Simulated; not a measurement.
## Liquid HfO2 at 3173 K (129 atoms): cost and accuracy of settings

One fixed geometry of liquid HfO2 at 3173 K (129 atoms) is solved on a ladder of settings. A setting counts as converged where the r.m.s. difference of forces stays under 1 % of the r.m.s. force.

Program: an electronic-structure code. Level of theory: Kohn-Sham DFT, PBE, PAW (set soft_2), plane waves. Results are calculated unless marked as measured.

Measured values to set the calculation against. A levitated bead of pure HfO2 was melted with a laser at 3173 K and the Hf-O distance was read from the X-ray pair distribution function (“The Structure of Liquid and Amorphous Hafnia”, 2017, PMC5706237): nearest Hf–O distance 2.05 Å at 3173 K; nearest Hf–Hf distance 3.67 Å at 3173 K; number of O about Hf 7 at 3173 K (by X-ray diffraction, two-Gaussian fit to T_X(r)).

## (1) Set-up

The cell holds 129 atoms: 43 Hf and 86 O. Its edges and angles: a = 12.261 Å, b = 12.261 Å, c = 12.261 Å, α = 90.0°, β = 90.0°, γ = 90.0°. 129 atoms (43 Zr, 86 O) placed at random at 4.77 g/cm³, melted at 4500 K for 20 ps at fixed volume with the Morse and Coulomb pair potential with partial charges (Pedone, Malavasi, Menziani, Cormack and Segre, J. Phys. Chem. B 110, 11780 (2006)). Snapshot at the end of a hold of 20 ps at 3173 K and fixed volume. Then Zr was replaced by Hf (the potential has no terms for the new elements, so the cell is a start for a DFT relaxation). The volume was set by a measured density of the final compound.

Limits known from the start: The network of bonds at the start is that of the classical potential that made the cell, and needn't be the one that DFT or experiment would give. The Brillouin zone is sampled at Γ only, in a cell whose shortest periodic width is 12 Å. The levels lack spin–orbit coupling, which is large for the heavy elements here.

## (2) Plane-wave single point

This run is the reference for what follows, at a cutoff of 420 eV.

File input.yaml:

```yaml
crystal:
  lattice:
    - [12.2605, 0.0, 0.0]
    - [0.0, 12.2605, 0.0]
    - [0.0, 0.0, 12.2605]
  atoms:
    - { symbol: Hf, position: [0.2745, 0.61049, 0.51155] }
    - { symbol: Hf, position: [0.76572, 0.24998, 0.28381] }
    - { symbol: Hf, position: [0.01027, 0.37635, 0.0962] }
    - { symbol: Hf, position: [0.99843, 0.15268, 0.43422] }
    - { symbol: Hf, position: [0.25129, 0.23794, 0.12022] }
    - { symbol: Hf, position: [0.28257, 0.49653, 0.98226] }
    - { symbol: Hf, position: [0.03309, 0.91054, 0.79716] }
    - { symbol: Hf, position: [0.53041, 0.28881, 0.95434] }
    - { symbol: Hf, position: [0.59262, 0.46796, 0.46128] }
    - { symbol: Hf, position: [0.55295, 0.66616, 0.64593] }
    - { symbol: Hf, position: [0.49975, 0.70211, 0.00202] }
    - { symbol: Hf, position: [0.25998, 0.80954, 0.69982] }
    - { symbol: Hf, position: [0.60645, 0.99581, 0.94088] }
    - { symbol: Hf, position: [0.81141, 0.25827, 0.93948] }
    - { symbol: Hf, position: [0.28502, 0.15412, 0.515] }
    - { symbol: Hf, position: [0.07001, 0.18259, 0.72036] }
    - { symbol: Hf, position: [0.32627, 0.63593, 0.25637] }
    - { symbol: Hf, position: [0.1075, 0.90816, 0.4858] }
    - { symbol: Hf, position: [0.26945, 0.03214, 0.92198] }
    - { symbol: Hf, position: [0.75587, 0.06602, 0.63648] }
    - { symbol: Hf, position: [0.21015, 0.75206, 0.02781] }
    - { symbol: Hf, position: [0.83539, 0.83395, 0.07981] }
    - { symbol: Hf, position: [0.45927, 0.09997, 0.73455] }
    - { symbol: Hf, position: [0.85002, 0.97767, 0.2921] }
    - { symbol: Hf, position: [0.66176, 0.58992, 0.20958] }
    - { symbol: Hf, position: [0.87574, 0.50625, 0.3718] }
    - { symbol: Hf, position: [0.25462, 0.96932, 0.21466] }
    - { symbol: Hf, position: [0.7443, 0.77499, 0.44257] }
    - { symbol: Hf, position: [0.02052, 0.07567, 0.08142] }
    - { symbol: Hf, position: [0.80222, 0.3087, 0.56239] }
    - { symbol: Hf, position: [0.51212, 0.12463, 0.21463] }
    - { symbol: Hf, position: [0.43033, 0.38892, 0.66196] }
    [... 91 atom lines left out ...]
    - { symbol: O, position: [0.25749, 0.8524, 0.52816] }
    - { symbol: O, position: [0.7944, 0.93055, 0.50179] }
    - { symbol: O, position: [0.44203, 0.49555, 0.54336] }
    - { symbol: O, position: [0.14644, 0.48468, 0.53974] }
    - { symbol: O, position: [0.25505, 0.51523, 0.36218] }
    - { symbol: O, position: [0.8988, 0.13962, 0.2825] }
kpoints:
  mp_grid: { grid: [1, 1, 1] }
hamiltonian:
  xc: pbe
scf:
  occupations: { method: fermi_dirac, width: 0.273 }
output:
  forces: true
  stress: true
  populations: true
  dos:
    method: { smearing: { sigma: 0.08 } }
    de: 0.1
    projected: { site_lists: { Hf: [Hf], O: [O] } }
  eigenvalues: true
  write_density: true
  write_potential: true
  volumetric_format: npy
  elf: true
```

Command:

```bash
$ dft run input.yaml --threads 16 --pin off --max-ram 31232MiB --backend cpu --events-out ev --progress --plain --runs-dir out
```

Numbers of over 12 decimals in the logs are rounded to 6 here.

Output:

```text
band count auto-derived: 1038 (N_el = 1634.0; filled up to band 817; 981 by the electrons, moments and atoms)
Engine: dft, aarch64-unknown-linux-gnu
Pseudopotentials: kind: paw
Pseudopotential: Hf, paw, valence charge 26, recommended cutoff 420 eV (normal), Hf.paw
Pseudopotential: O, paw, valence charge 6, recommended cutoff 420 eV (normal), O.paw
[... 5 lines on functional and potentials left out ...]
Crystal: 129 atoms, lattice volume = 1842.997 Å³
Basis set: ecut = 420 eV, 36041 PW (Γ), exchange–correlation on 180×180×180 points (8 copies of the dense FFT grid, shifted against one another)
Bands: 1038, of which v1, the nominal top of the filled ones, is band 817 counted from 1 (816 counted from 0)
Symmetry: 1 space group operations
Space group: P1 (ITA 1), of the structure as read, at distance tolerance 1.2e-4 Å
k-points: 1
[... 5 lines on functional and potentials left out ...]
Initial density: superposition of atomic densities (neutral atoms: chi_scale 0, normalization atom), corrected by the library's trained network
Initial wavefunctions: pseudopotential atomic-orbital guess
Functional: x = pbe(κ = 0.804, μ = 0.219515), c = pbe(β = 0.066725)
SCF iter   1: F=—  HF=-724982.849624 eV  |F-HF|=—  |Δ(HF+E_count)|=         —  Δρ=4.97e-3  dr2=5.60e-1  ethr=1.77e-3  ⟨swp⟩=5.0  Hψ=3202  notcnv=0
preconditioner: auto → Resta (q_TF=auto, 2.674 Å⁻¹)  ε∞=4.6  [insulator: Δε(μ)=1.844 eV  Ē_g=17.840 eV  σ=0.273 eV  W_gap=0.93  n_scr=618 (ndim 8)  ℏωp=34.0 eV  f_vac=0.141  D(μ)=1.53/eV (n_scr^D=0)  ε∞_Penn≈4.6]
SCF iter   2: F=—  HF=-724982.791256 eV  |F-HF|=—  |Δ(HF+E_count)|=   5.84e-2  Δρ=2.63e-3  dr2=1.05e-1  ethr=3.43e-5  ⟨swp⟩=2.0  Hψ=1805  notcnv=0
SCF iter   3: F=—  HF=-724982.788537 eV  |F-HF|=—  |Δ(HF+E_count)|=   2.72e-3  Δρ=1.26e-3  dr2=3.58e-2  ethr=6.43e-6  ⟨swp⟩=2.0  Hψ=1631  notcnv=0
SCF iter   4: F=—  HF=-724982.789504 eV  |F-HF|=—  |Δ(HF+E_count)|=   9.67e-4  Δρ=4.59e-4  dr2=4.72e-3  ethr=2.19e-6  ⟨swp⟩=2.0  Hψ=1612  notcnv=0
SCF iter   5: F=—  HF=-724982.790293 eV  |F-HF|=—  |Δ(HF+E_count)|=   7.89e-4  Δρ=3.32e-4  dr2=2.25e-3  ethr=2.89e-7  ⟨swp⟩=2.0  Hψ=1623  notcnv=0
SCF iter   6: F=—  HF=-724982.790413 eV  |F-HF|=—  |Δ(HF+E_count)|=   1.20e-4  Δρ=1.29e-4  dr2=3.26e-4  ethr=1.38e-7  ⟨swp⟩=2.0  Hψ=1624  notcnv=0
SCF iter   7: F=—  HF=-724982.790530 eV  |F-HF|=—  |Δ(HF+E_count)|=   1.17e-4  Δρ=6.20e-5  dr2=7.62e-5  ethr=2.00e-8  ⟨swp⟩=3.0  Hψ=1614  notcnv=0
SCF iter   8: F=—  HF=-724982.798046 eV  |F-HF|=—  |Δ(HF+E_count)|=   7.52e-3  Δρ=3.36e-5  dr2=2.44e-5  ethr=4.66e-9  ⟨swp⟩=3.0  Hψ=1886  notcnv=0
SCF iter   9: F=—  HF=-724982.798055 eV  |F-HF|=—  |Δ(HF+E_count)|=   9.23e-6  Δρ=1.48e-5  dr2=4.95e-6  ethr=1.49e-9  ⟨swp⟩=3.0  Hψ=1651  notcnv=0
SCF iter  10: F=—  HF=-724982.798058 eV  |F-HF|=—  |Δ(HF+E_count)|=   2.95e-6  Δρ=6.29e-6  dr2=9.84e-7  ethr=3.03e-10  ⟨swp⟩=2.0  Hψ=1651  notcnv=0
SCF iter  11: F=—  HF=-724982.798059 eV  |F-HF|=—  |Δ(HF+E_count)|=   9.34e-7  Δρ=5.13e-6  dr2=5.47e-7  ethr=6.02e-11  ⟨swp⟩=2.0  Hψ=1902  notcnv=0
SCF iter  12: F=-724982.798059 eV  HF=-724982.798059 eV  |F-HF|=3.95e-8  |Δ(HF+E_count)|=   1.69e-7  Δρ=1.70e-6  dr2=6.91e-8  ethr=6.12e-12  ⟨swp⟩=9.0  Hψ=7206  notcnv=0
SCF 1 converged in 12 iterations: F = -724982.798059 eV  dr2 = 6.91e-8
  greatest PAW one-centre occupation: 0.999 electrons in one spin orbital (limit 2), on the Hf atom at site 41 (counted from 0), in its partial waves of l = 0
SCF converged after 12 iterations
Free energy (F): -724982.798059 eV
Harris-Foulkes:  -724982.798059 eV  (|F-HF|=3.95e-8)
Internal energy: -724982.063349 eV  (E = F + TS)
E sigma→0 (E₀):  -724982.430704 eV
Entropy (-TS):   -0.734710 eV (-5.695 meV/atom)
Fermi energy:    12.366260 eV
--- Per-component energies (eV) ---
  E_band       = -6327.500761
  E_kinetic    = 32902.992933
  E_local      = -309899.643810  (includes V_loc(G=0)·N_el)
  E_nonlocal   = -49349.015501
  E_hartree    = 140567.267676
  E_xc         = -19152.656295
  E_vxc        = -19415.878642  (∫ρ·V_xc dr)
  E_paw        = -311405.293922  (= ΣΔE_a)
  E_vpaw       = 58299.299743  (= ΣTr[D̂ρ^β])
  E_aug_tail   = 0.209898  (compensation charges beyond the density's cutoff)
  E_ewald      = -208645.924329
  E_smearing   = -0.734710  (= −TS)
  E_closure    = -0.000000  (closes the sum)
  Σ components = -724982.798059   (vs F -724982.798059, Δ=0.00e0)
--- Forces (eV/Å), atoms counted from 1 ---
  atom   1  Hf     0.51895294    -1.76507462    -0.32641345
  atom   2  Hf    -0.06381069     0.24909931     0.96037299
  atom   3  Hf    -0.75330216     0.86615286     1.69245072
  atom   4  Hf     1.16227265     0.83431804    -0.38737748
  atom   5  Hf     1.41946628     1.60188052     3.24711193
  atom   6  Hf     1.58372402    -2.73284759     2.09005590
  atom   7  Hf    -0.21324033     0.11992398     1.23685366
  atom   8  Hf    -3.65949596    -2.01685365     0.63371221
  atom   9  Hf     0.82014221    -0.91039863     0.15338909
  atom  10  Hf     0.36775249     0.61533019     0.29993342
  atom  11  Hf     2.97739939     0.17705746    -2.75850663
  atom  12  Hf     0.90856451     1.16210317    -0.92949940
  atom  13  Hf    -1.79633263    -0.63071609     1.00517823
  atom  14  Hf     1.80648761    -0.86116985    -1.89279396
[...]
atom 128  O      1.53460217     1.53419612    -0.03110586
  atom 129  O     -0.62151655    -2.08214109    -0.26331276
  max |Σ_I F_I| component: 1.25e-4 eV/Å
--- Stress (GPa, compression-positive) ---
       -8.813068       0.287832       0.794137
        0.287832      -8.799003      -1.792303
        0.794137      -1.792303      -9.737290
  P = ⅓ Tr σ = -9.1165 GPa (-91.165 kbar)
--- Band table (eV) ---
  k-point 0: bands = ["-51.5701", "-51.5092", "-51.5040", "-51.4172", [... 1022 levels ...], "19.3165", "19.3538", "19.3608", "19.4458", "19.4652", "19.5306", "19.5558", "19.6010", "19.6439", "19.6561", "19.7173", "19.7567"]
--- Löwdin populations: 129 sites ---
  site symbol       q [e]
     0     Hf     24.4881
     1     Hf     24.6164
     2     Hf     24.4219
[...]
128      O      6.6426
  spilling = 0.002900 (of n_electrons = 1634.000000)
```

Wall time 38 s (16 threads of Arm Neoverse V2, shared host); peak memory 4.5 GiB.

In the SCF lines HF is the Harris–Foulkes energy and dr2 the Hartree energy of the density residual, in eV; the loop may stop once dr2 is under the threshold and the program's other checks hold. Hψ counts applications of the Hamiltonian.

Numbers from this run:

```
free energy                                      : -724982.7981 eV
free energy per atom                             : -5620.0217 eV/atom
SCF cycles                                       : 12
pressure                                         : -9.116 GPa
r.m.s. force component                           : 1.454 eV/Å
longest force                                    : 7.046 eV/Å
Fermi energy                                     : 12.37 eV
spacing of highest filled and lowest empty level : 1.772 eV
levels partly filled by over 2 per cent          : 3
spilling of the projection                       : 0.0029
```

The r.m.s. force component of 1.5 eV/Å and the pressure of -9.1 GPa set the scale for the differences below.

## (3) Support functions low

With localised support functions most steps grow linearly with size, though the diagonalisation grows faster unless the density matrix is cut; this run measures error and cost at this size.

This step: Kohn-Sham DFT, PBE, PAW (set soft_2), localised support functions (low).

input.yaml, the sections that differ from step 2:

```yaml
scf:
  occupations: { method: fermi_dirac, width: 0.273 }
  eigensolver: { kind: { support_functions: { accuracy: low } } }
  max_iter: 150
output:
  forces: true
  stress: true
  populations: true
  dos:
    method: { smearing: { sigma: 0.15 } }
    de: 0.1
    projected: { site_lists: { Hf: [Hf], O: [O] } }
  eigenvalues: true
# crystal, kpoints, hamiltonian: as in step 2
```

Output:

```text
Warning: scf.eigensolver.kind.support_functions: disabling space-group detection — the functions' gradient is summed over unrotated k-points, so no spatial operation reduces the k-mesh or symmetrises the density; time reversal is kept, so that k and −k are solved as one point where they differ and the mesh holds both, and exact exchange and, on two spinor components, a DFT+U term hold to it where the run has them: [...]
settings of this run that can trade accuracy for cost: scf.eigensolver.kind.support_functions; scf.eigensolver.kind.support_functions.accuracy: low [...]
[...]
Crystal: 129 atoms, lattice volume = 1842.997 Å³
Basis set: ecut = 420 eV, 36041 PW (Γ), exchange–correlation on 180×180×180 points (8 copies of the dense FFT grid, shifted against one another)
Bands: 1038, of which v1, the nominal top of the filled ones, is band 817 counted from 1 (816 counted from 0)
Symmetry: 1 space group operations
k-points: 1
[...]
SCF iter   1: F=—  HF=-724948.481253 eV  |F-HF|=—  |Δ(HF+E_count)|=         —  Δρ=7.74e-2  dr2=1.30e2  ethr=1.00e-1
[...]
SCF iter  15: F=—  HF=-724983.527488 eV  |F-HF|=—  |Δ(HF+E_count)|=   4.63e-3  Δρ=2.38e-5  dr2=1.12e-5  ethr=2.80e-9  κ⁻¹=3.0e-4(r=7)
SCF iter  16: F=-724983.531415 eV  HF=-724983.531424 eV  |F-HF|=9.34e-6  |Δ(HF+E_count)|=   3.94e-3  Δρ=2.45e-5  dr2=8.21e-6  ethr=6.86e-10
SCF 1 converged in 16 iterations: F = -724983.593230 eV  dr2 = 8.21e-6
[...]
output.dos: on the support functions the solved levels are converged up to 4.738 eV from the Fermi level, so that the curves end at 3.913 eV, below the run's highest bands: a larger scf.n_extra_bands or scf.max_iter (beside forces or a stress its default or more) can extend them
SCF converged after 16 iterations
Stability not checked: this state was not tested for a lower state beside it, because the mixer in use, unlike msr1, does not test its closes by its own steps (another_mixer; see scf.mixing.algorithm and scf.lower_state_search)
Free energy (F): -724983.593230 eV
[...]
Internal energy: -724982.859430 eV  (E = F + TS)
E sigma→0 (E₀):  -724983.226330 eV
Entropy (-TS):   -0.733800 eV (-5.688 meV/atom)
Fermi energy:    12.366943 eV
[...]
Σ components = -724983.593230   (vs F -724983.593230, Δ=0.00e0)
--- Forces (eV/Å), atoms counted from 1 ---
  atom   1  Hf     0.51644972    -1.76509342    -0.32626676
  atom   2  Hf    -0.05903370     0.24771726     0.96376969
  atom   3  Hf    -0.75151567     0.86378938     1.69010202
  atom   4  Hf     1.16189324     0.83340952    -0.38847904
[...]
atom 129  O     -0.62168980    -2.08144067    -0.26097242
  max |Σ_I F_I| component: 4.00e-3 eV/Å
--- Stress (GPa, compression-positive) ---
       -8.844637       0.290215       0.794913
        0.290214      -8.831161      -1.793360
        0.794913      -1.793360      -9.773601
  P = ⅓ Tr σ = -9.1498 GPa (-91.498 kbar)
--- Band table (eV) ---
[...]
--- Löwdin populations: 129 sites ---
  site symbol       q [e]
     0     Hf     24.4884
     1     Hf     24.6167
     2     Hf     24.4222
[...]
128      O      6.6424
  spilling = 0.002911 (of n_electrons = 1634.000000)
[...]
```

Run time: 2.6 min. Hardware: 16 threads; peak memory 6.4 GiB.

The program notes that the band table was not solved further than the SCF left it and it switched symmetry off.

Keys that differ from the reference: support_functions.accuracy = "low" and scf.max_iter = 150.

Forces differ from the reference by 2.9 meV/Å r.m.s., 0.20 % of their size, well within a tolerance of 1 %; the energy by -6.2 meV/atom and the pressure by -0.033 GPa. It took 2.6 min and 16 cycles; the reference's time can't be set against it, since the two runs asked for unlike analyses. The two runs also began from different starting densities, which bears on cycles and time.

## (4) Support functions high

The cell is solved in localised support functions. Besides, the program derives a nominal cutoff of 631 eV for this run, against the reference's 420.

This step: Kohn-Sham DFT, PBE, PAW (set soft_2), localised support functions (high).

Changes to input.yaml since step 3:

```diff
@@ -13,3 +13,3 @@
   occupations: { method: fermi_dirac, width: 0.273 }
-  eigensolver: { kind: { support_functions: { accuracy: low } } }
+  eigensolver: { kind: { support_functions: { accuracy: high } } }
   max_iter: 150
```

Output:

```text
[...]
Warning: basis.ecutwfc = 631 eV, auto-derived: no grid that the accuracy of the support functions lays serves the files at the lower one that their records recommend; a deck with other species or settings can derive another value
[...]
Crystal: 129 atoms, lattice volume = 1842.997 Å³
Basis set: ecut = 631 eV, 66539 PW (Γ), exchange–correlation on 250×250×250 points (8 copies of the dense FFT grid, shifted against one another)
Bands: 1038, of which v1, the nominal top of the filled ones, is band 817 counted from 1 (816 counted from 0)
Symmetry: 1 space group operations
k-points: 1
[...]
SCF iter   1: F=—  HF=-724952.294279 eV  |F-HF|=—  |Δ(HF+E_count)|=         —  Δρ=7.77e-2  dr2=1.32e2  ethr=1.00e-1
[...]
SCF iter  27: F=—  HF=-724983.609829 eV  |F-HF|=—  |Δ(HF+E_count)|=   4.28e-4  Δρ=6.85e-7  dr2=8.13e-9  ethr=1.00e-12  κ⁻¹=2.0e-1(r=2)
SCF iter  28: F=-724983.609934 eV  HF=-724983.609934 eV  |F-HF|=4.07e-9  |Δ(HF+E_count)|=   1.04e-4  Δρ=4.71e-7  dr2=3.62e-9  ethr=1.00e-12
SCF 1 converged in 28 iterations: F = -724983.615342 eV  dr2 = 3.62e-9
[...]
SCF converged after 28 iterations
[...]
Free energy (F): -724983.615342 eV
[...]
Internal energy: -724982.881214 eV  (E = F + TS)
E sigma→0 (E₀):  -724983.248278 eV
Entropy (-TS):   -0.734128 eV (-5.691 meV/atom)
Fermi energy:    12.366257 eV
[...]
Σ components = -724983.615342   (vs F -724983.615342, Δ=0.00e0)
--- Forces (eV/Å), atoms counted from 1 ---
  atom   1  Hf     0.51557779    -1.76810524    -0.32746351
  atom   2  Hf    -0.06056648     0.24768469     0.96421079
  atom   3  Hf    -0.75033735     0.86407296     1.69173066
  atom   4  Hf     1.16272321     0.83474260    -0.38719571
[...]
atom 129  O     -0.62179650    -2.08130011    -0.26073512
  max |Σ_I F_I| component: 3.70e-4 eV/Å
--- Stress (GPa, compression-positive) ---
       -8.843733       0.289987       0.794778
        0.289987      -8.830480      -1.793071
        0.794778      -1.793071      -9.772885
  P = ⅓ Tr σ = -9.1490 GPa (-91.490 kbar)
--- Band table (eV) ---
[...]
--- Löwdin populations: 129 sites ---
  site symbol       q [e]
     0     Hf     24.4883
     1     Hf     24.6167
     2     Hf     24.4221
[...]
128      O      6.6423
  spilling = 0.002914 (of n_electrons = 1634.000000)
[...]
```

It took 22 min on 16 threads; peak memory 26 GiB; 5.9 h of CPU time.

Keys that differ from the reference: support_functions.accuracy = "high" and scf.max_iter = 150.

Forces differ from the reference by 2.8 meV/Å r.m.s., 0.19 % of their size, well within a tolerance of 1 %; the energy by -6.3 meV/atom and the pressure by -0.033 GPa. It took 22 min and 28 cycles; the reference's time can't be set against it, since the two runs asked for unlike analyses. The two runs also began from different starting densities, which bears on cycles and time.

[end of part 1 of 3]

[Logs are printed without paths, hosts, clocks, repeated set-up lines and the standing remarks that a program may print on its own settings, such as how far it seeks lower states.]

[Hosts, paths, dates, database ids (printed as entryN), source tags and the programs' standing remarks are cut or masked in the printed files.]
